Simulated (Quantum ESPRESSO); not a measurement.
# Angle-resolved view of monolayer T-ZrS2, strain -1 %

Aim: the bands that angle-resolved photoemission would see on monolayer T-ZrS2, strain -1 %, and the vacuum level.

Main program and level: Quantum ESPRESSO 7.5; DFT, PBEsol, plane waves, ultrasoft GBRV pseudopotentials, scalar-relativistic.

## Step 1: The structure

The cell holds 3 atoms: 2 S and 1 Zr. Its edges and angles: a = 3.594 Å, b = 3.594 Å, c = 17.916 Å, α = 90.0°, β = 90.0°, γ = 120.0°. It derives from ZrS2. How the cell was made: sheets cut from a layered crystal; 1 sheet; biaxial strain (%): -1. Regions: L1, 1 atom (1 S); L2, 1 atom (1 Zr); L3, 1 atom (1 S). Vacuum lies along c.

Coordinates:

```cif
data_structure
_symmetry_space_group_name_H-M 'P 1'
_symmetry_Int_Tables_number 1
_cell_length_a 3.5937
_cell_length_b 3.5937
_cell_length_c 17.9156
_cell_angle_alpha 90.000
_cell_angle_beta 90.000
_cell_angle_gamma 120.000
_cell_volume 200.38
loop_
_atom_site_label
_atom_site_type_symbol
_atom_site_fract_x
_atom_site_fract_y
_atom_site_fract_z
_atom_site_occupancy
S1 S 0.33333 0.66667 0.58137 1
Zr2 Zr 0.00000 0.00000 0.50000 1
S3 S 0.66667 0.33333 0.41863 1
```

## Step 2: Relaxation

The cut or typed positions aren't at rest, and spectra shift with geometry, so the relaxation comes first. A dispersion term is on.

Contents of relax.in:

```
&control
  calculation = 'relax'
  prefix = 'pes'
  outdir = './tmp'
  pseudo_dir = './pp'
  tprnfor = .true.
  nstep = 45
  forc_conv_thr = 0.00117
/
&system
  ibrav = 0
  nat = 3
  ntyp = 2
  ecutwfc = 40.0
  ecutrho = 200.0
  occupations = 'smearing'
  nbnd = 20
  smearing = 'fd'
  degauss = 0.00147
  vdw_corr = 'dft-d3'
  dftd3_version = 4
/
&electrons
  conv_thr = 1.8e-08
  mixing_beta = 0.3
  electron_maxstep = 120
  mixing_mode = 'local-TF'
/
&ions
/
ATOMIC_SPECIES
S 32.0600 s_pbesol_v1.4.uspp.F.UPF
Zr 91.2240 zr_pbesol_v1.uspp.F.UPF
CELL_PARAMETERS angstrom
 3.593699051 0.000000000 0.000000000
 -1.796849525 3.112234671 0.000000000
 0.000000000 0.000000000 17.915640000
ATOMIC_POSITIONS crystal
S 0.333333333 0.666666667 0.581371360
Zr 0.000000000 0.000000000 0.500000000
S 0.666666667 0.333333333 0.418628640
K_POINTS automatic
6 6 1 0 0 0
```

The run is started by

```bash
$ OMP_NUM_THREADS=1 mpirun -n 4 pw.x -nk 4 -in relax.in > relax.out
```

The log of the run:

```text
Program PWSCF v.7.5 starts

     This program is part of the open-source Quantum ESPRESSO suite
     for quantum simulation of materials; please cite
         "P. Giannozzi et al., J. Phys.:Condens. Matter 21 395502 (2009);
         "P. Giannozzi et al., J. Phys.:Condens. Matter 29 465901 (2017);
         "P. Giannozzi et al., J. Chem. Phys. 152 154105 (2020);
          URL
     in publications or presentations arising from this work. More details at

     Parallel version (MPI & OpenMP), running on       4 processor cores
     Number of MPI processes:                 4
     Threads/MPI process:                     1

     MPI processes distributed on     1 nodes
     27110 MiB available memory on the printing compute node when the environment starts

     Current dimensions of program PWSCF are:
     Max number of different atomic species (ntypx) = 10
     Max number of k-points (npk) =  40000
     Max angular momentum in pseudopotentials (lmaxx) =  4
     Message from routine setup:
     using ibrav=0 with symmetry is DISCOURAGED, use correct ibrav instead

     K-points division:     npool     =       4
     Subspace diagonalization in iterative solution of the eigenvalue problem:
     a serial algorithm will be used

     G-vector sticks info
     --------------------
     sticks:   dense  smooth     PW     G-vecs:    dense   smooth      PW
     Sum         649     511    151                64605    46355    7677

     Using Slab Decomposition

     bravais-lattice index     =            0
     lattice parameter (alat)  =       6.7911  a.u.
     unit-cell volume          =    1352.2063 (a.u.)^3
     number of atoms/cell      =            3
     number of atomic types    =            2
     number of electrons       =        24.00
     number of Kohn-Sham states=           20
     kinetic-energy cutoff     =      40.0000  Ry
     charge density cutoff     =     200.0000  Ry
     scf convergence threshold =      1.8E-08
     mixing beta               =       0.3000
     number of iterations used =            8  local-TF  mixing
     energy convergence thresh.=      1.0E-04
     force convergence thresh. =      1.2E-03
     Exchange-correlation= SLA  PW   PSX  PSC
                           (   1   4  10   8   0   0   0)
     nstep                     =           45

     celldm(1)=   6.791107  celldm(2)=   0.000000  celldm(3)=   0.000000
     celldm(4)=   0.000000  celldm(5)=   0.000000  celldm(6)=   0.000000

     crystal axes: (cart. coord. in units of alat)
               a(1) = (   1.000000   0.000000   0.000000 )
               a(2) = (  -0.500000   0.866025   0.000000 )
               a(3) = (   0.000000   0.000000   4.985292 )

     reciprocal axes: (cart. coord. in units 2 pi/alat)
               b(1) = (  1.000000  0.577350 -0.000000 )
               b(2) = (  0.000000  1.154701  0.000000 )
               b(3) = (  0.000000 -0.000000  0.200590 )

     PseudoPot. # 1 for S  read from file:
     ./pp/s_pbesol_v1.4.uspp.F.UPF
     Pseudo is Ultrasoft + core correction, Zval =  6.0
     Generated by new atomic code, or converted to UPF format
     Using radial grid of  907 points,  6 beta functions with:
                l(1) =   0
                l(2) =   0
                l(3) =   1
                l(4) =   1
                l(5) =   2
                l(6) =   2
     Q(r) pseudized with  8 coefficients,  rinner =    1.300   1.300   1.300
                                                       1.300   1.300

     PseudoPot. # 2 for Zr read from file:
     ./pp/zr_pbesol_v1.uspp.F.UPF
     Pseudo is Ultrasoft + core correction, Zval = 12.0
     Generated by new atomic code, or converted to UPF format
     Using radial grid of  887 points,  6 beta functions with:
                l(1) =   0
                l(2) =   0
                l(3) =   1
                l(4) =   1
                l(5) =   2
                l(6) =   2
     Q(r) pseudized with  6 coefficients,  rinner =    1.200   1.200   1.200
                                                       1.200   1.200

     atomic species   valence    mass     pseudopotential
     S                 6.00    32.06000     S ( 1.00)
     Zr               12.00    91.22400     Zr( 1.00)

     12 Sym. Ops., with inversion, found

   Cartesian axes

     site n.     atom                  positions (alat units)
         1        S      tau(   1) = (  -0.0000000   0.5773503   2.8983061  )
         2        Zr     tau(   2) = (   0.0000000   0.0000000   2.4926461  )
         3        S      tau(   3) = (   0.5000000   0.2886751   2.0869861  )

     --------------------------------------------
     DFT-D3 Dispersion Correction (3-body terms):
     --------------------------------------------
       Reference C6 values for interpolation:

         atom   Coordination number   C6
         S          0.000           268.01
         S          0.995           261.99
         S          1.990           251.62
         Zr         0.000          3645.44
         Zr         1.935          1137.36
         Zr         3.911           917.38

       Values used:

         atom   Coordination number  R0_AB[au]  C6      C8
         S          3.194            3.128    251.62  12327.25
         Zr         9.764            3.836    917.38 152111.45
         S          3.194            3.128    251.62  12327.25

         Molecular C6 ( Ry / a.u.^6 ) =      3828.54

     number of k points=     7  Fermi-Dirac smearing, width (Ry)=  0.0015
                       cart. coord. in units 2pi/alat
        k(    1) = (   0.0000000   0.0000000   0.0000000), wk =   0.0555556
        k(    2) = (   0.0000000   0.1924501   0.0000000), wk =   0.3333333
        k(    3) = (   0.0000000   0.3849002   0.0000000), wk =   0.3333333
        k(    4) = (   0.0000000  -0.5773503   0.0000000), wk =   0.1666667
        k(    5) = (   0.1666667   0.2886751   0.0000000), wk =   0.3333333
        k(    6) = (   0.1666667   0.4811252   0.0000000), wk =   0.6666667
        k(    7) = (   0.3333333   0.5773503   0.0000000), wk =   0.1111111

     Dense  grid:    64605 G-vectors     FFT dimensions: (  32,  32, 160)

     Smooth grid:    46355 G-vectors     FFT dimensions: (  27,  27, 144)

     Estimated max dynamical RAM per process >      99.59 MB

     Estimated total dynamical RAM >     351.05 MB

     Initial potential from superposition of free atoms

     starting charge      23.9980, renormalised to      24.0000

     negative rho (up, down):  6.040E-02 0.000E+00
     Starting wfcs are   21 randomized atomic wfcs

     total cpu time spent up to now is        0.8 secs

[...]
atom    3 type  1   force =     0.00000000    0.00000000   -0.00118748

     Total force =     0.001679     Total SCF correction =     0.000093
     Energy error            =      4.3E-06 Ry
     Gradient error          =      1.2E-03 Ry/Bohr

     number of scf cycles    =   2
     number of bfgs steps    =   1

     energy             old  =    -147.5401244821 Ry
     energy             new  =    -147.5401287626 Ry

     CASE: energy            _new < energy            _old

     new trust radius        =       0.0017216811 bohr
     new conv_thr            =       0.0000000002 Ry

ATOMIC_POSITIONS (crystal)
S                0.3333333330        0.6666666670        0.5814684441
Zr              -0.0000000000       -0.0000000000        0.5000000000
S                0.6666666670        0.3333333330        0.4185315559

     XML data file
     NEW-OLD atomic charge density approx. for the potential

[...]
per-process dynamical memory:    56.8 Mb

     Self-consistent Calculation

[...]
Threshold (ethr) on eigenvalues was too large:
     Diagonalizing with lowered threshold

[...]
total energy              =    -147.54013213 Ry
[...]
total energy              =    -147.54013204 Ry
[...]
iteration #  3     ecut=    40.00 Ry     beta= 0.30
     Davidson diagonalization with overlap
     ethr =  1.25E-09,  avg # of iterations =  2.0

[...]
total cpu time spent up to now is       23.3 secs

     total energy              =    -147.54013208 Ry
     estimated scf accuracy    <       0.00000001 Ry

     iteration #  4     ecut=    40.00 Ry     beta= 0.30
     Davidson diagonalization with overlap
     ethr =  4.33E-11,  avg # of iterations =  2.6

     negative rho (up, down):  6.275E-02 0.000E+00

     total cpu time spent up to now is       24.3 secs

     total energy              =    -147.54013208 Ry
     estimated scf accuracy    <          1.9E-09 Ry

     iteration #  5     ecut=    40.00 Ry     beta= 0.30
     Davidson diagonalization with overlap
     ethr =  7.76E-12,  avg # of iterations =  1.9

     negative rho (up, down):  6.275E-02 0.000E+00

     total cpu time spent up to now is       25.2 secs

     total energy              =    -147.54013208 Ry
     estimated scf accuracy    <          7.3E-10 Ry

     iteration #  6     ecut=    40.00 Ry     beta= 0.30
     Davidson diagonalization with overlap
     ethr =  3.06E-12,  avg # of iterations =  2.0

     negative rho (up, down):  6.275E-02 0.000E+00

     total cpu time spent up to now is       26.1 secs

     total energy              =    -147.54013208 Ry
     estimated scf accuracy    <          3.0E-10 Ry

     iteration #  7     ecut=    40.00 Ry     beta= 0.30
     Davidson diagonalization with overlap
     ethr =  1.26E-12,  avg # of iterations =  1.0

     negative rho (up, down):  6.275E-02 0.000E+00

     total cpu time spent up to now is       27.0 secs

     total energy              =    -147.54013208 Ry
     estimated scf accuracy    <          2.7E-10 Ry

     iteration #  8     ecut=    40.00 Ry     beta= 0.30
     Davidson diagonalization with overlap
     ethr =  1.15E-12,  avg # of iterations =  1.0

     negative rho (up, down):  6.275E-02 0.000E+00

     total cpu time spent up to now is       27.9 secs

     total energy              =    -147.54013209 Ry
     estimated scf accuracy    <          2.8E-10 Ry

     iteration #  9     ecut=    40.00 Ry     beta= 0.30
     Davidson diagonalization with overlap
     ethr =  1.15E-12,  avg # of iterations =  2.0

     negative rho (up, down):  6.275E-02 0.000E+00

     total cpu time spent up to now is       28.9 secs

     total energy              =    -147.54013209 Ry
     estimated scf accuracy    <          2.3E-10 Ry

     iteration # 10     ecut=    40.00 Ry     beta= 0.30
     Davidson diagonalization with overlap
     ethr =  9.48E-13,  avg # of iterations =  1.0

     negative rho (up, down):  6.275E-02 0.000E+00

     total cpu time spent up to now is       29.5 secs

     End of self-consistent calculation

          k = 0.0000 0.0000 0.0000 (  5781 PWs)   bands (ev):

[...]
3.4925   3.7222   4.1464   4.4489

          k = 0.0000 0.1925 0.0000 (  5734 PWs)   bands (ev):

[...]
3.3890   4.3669   4.7562   5.2191

          k = 0.0000 0.3849 0.0000 (  5774 PWs)   bands (ev):

[...]
3.6595   5.1139   5.7168   6.0103

          k = 0.0000-0.5774 0.0000 (  5802 PWs)   bands (ev):

   -50.4643 -28.7676 -28.5487 -28.5082 -13.5219 -12.9005  -6.3325  -4.7336
    -4.3294  -4.2841  -3.0911  -2.7409  -0.8741   1.7334   2.1096   3.9383
     4.3658   4.8016   5.4085   6.6400

          k = 0.1667 0.2887 0.0000 (  5769 PWs)   bands (ev):

   -50.4740 -28.6297 -28.5789 -28.4975 -13.6521 -13.2781  -5.2436  -4.9818
    -4.6734  -3.8422  -3.4626  -2.3969   0.2085   0.4904   1.8125   2.8098
     3.4038   5.2475   5.6375   6.1830

          k = 0.1667 0.4811 0.0000 (  5782 PWs)   bands (ev):

   -50.4643 -28.7244 -28.5560 -28.5463 -13.3789 -13.0614  -5.8454  -5.1116
    -4.2720  -4.0143  -3.7268  -3.0447  -0.0170   1.2748   1.9094   3.1805
     4.5029   5.6635   6.1408   6.6877

          k = 0.3333 0.5774 0.0000 (  5769 PWs)   bands (ev):

   -50.4611 -28.6641 -28.6641 -28.5401 -13.1376 -13.1376  -5.2613  -5.2613
    -5.0862  -3.7790  -3.7790  -3.5057   0.6465   1.3620   1.3620   3.6490
     3.6490   6.7630   7.3439   7.3440

     the Fermi energy is    -1.3276 ev

!    total energy              =    -147.54013209 Ry
     estimated scf accuracy    <          1.4E-10 Ry
     smearing contrib. (-TS)   =      -0.00000000 Ry
     internal energy E=F+TS    =    -147.54013209 Ry

     The total energy is F=E-TS. E is the sum of the following terms:
     one-electron contribution =    -635.37348647 Ry
     hartree contribution      =     318.18081170 Ry
     xc contribution           =     -34.42287552 Ry
     ewald contribution        =     204.11967671 Ry
     DFT-D3 Dispersion         =      -0.04425851 Ry

     convergence has been achieved in  10 iterations

     negative rho (up, down):  6.275E-02 0.000E+00

     Forces acting on atoms (cartesian axes, Ry/au):

     atom    1 type  1   force =     0.00000000    0.00000000    0.00075066
     atom    2 type  2   force =     0.00000000   -0.00000000    0.00000000
     atom    3 type  1   force =     0.00000000    0.00000000   -0.00075066

     Total force =     0.001062     Total SCF correction =     0.000030
     Energy error            =      3.3E-06 Ry
     Gradient error          =      7.5E-04 Ry/Bohr

     bfgs converged in   3 scf cycles and   2 bfgs steps
     (criteria: energy <  1.0E-04 Ry, force <  1.2E-03 Ry/Bohr)

     End of BFGS Geometry Optimization

     Final energy             =    -147.5401320868 Ry

     File ./tmp/pes.bfgs deleted, as requested
Begin final coordinates

ATOMIC_POSITIONS (crystal)
S                0.3333333330        0.6666666670        0.5814684441
Zr              -0.0000000000       -0.0000000000        0.5000000000
S                0.6666666670        0.3333333330        0.4185315559
End final coordinates

     XML data file, charge density, pseudopotentials, collected wavefunctions

     Called by init_run:

     Called by electrons:

     Called by c_bands:

     Called by *egterg:

     Called by h_psi:
                                        0.00s GPU  (     298 calls)

     General routines

     Parallel routines

=------------------------------------------------------------------------------=
   JOB DONE.
=------------------------------------------------------------------------------=
Note: The following floating-point exceptions are signalling: IEEE_UNDERFLOW_FLAG
Note: The following floating-point exceptions are signalling: IEEE_UNDERFLOW_FLAG
Note: The following floating-point exceptions are signalling: IEEE_UNDERFLOW_FLAG
Note: The following floating-point exceptions are signalling: IEEE_UNDERFLOW_FLAG
```

Elapsed: 30 s, on 4 MPI ranks of Arm Neoverse V1, shared host.

Hardly anything moved in the relaxation; the energy changed by under 0.2 meV an atom.

A gap read on the k-mesh alone can miss the band edges.

This step gave:

- free energy: -2007.3858 eV
- Fermi energy: -1.328 eV
- gap on the k-mesh: 0.9163 eV

[end of part 1 of 3]

[Logs are printed without paths, hosts, clocks, repeated set-up lines and the standing remarks that a program may print on its own settings, such as how far it seeks lower states.]

[Hosts, paths, dates, database ids (printed as entryN), source tags and the programs' standing remarks are cut or masked in the printed files.]

[Maps of the electrostatic potential energy from the unnamed code leave out the sawtooth potential of an applied field or a dipole correction, so their vacuum need not be flat; work functions include it.]
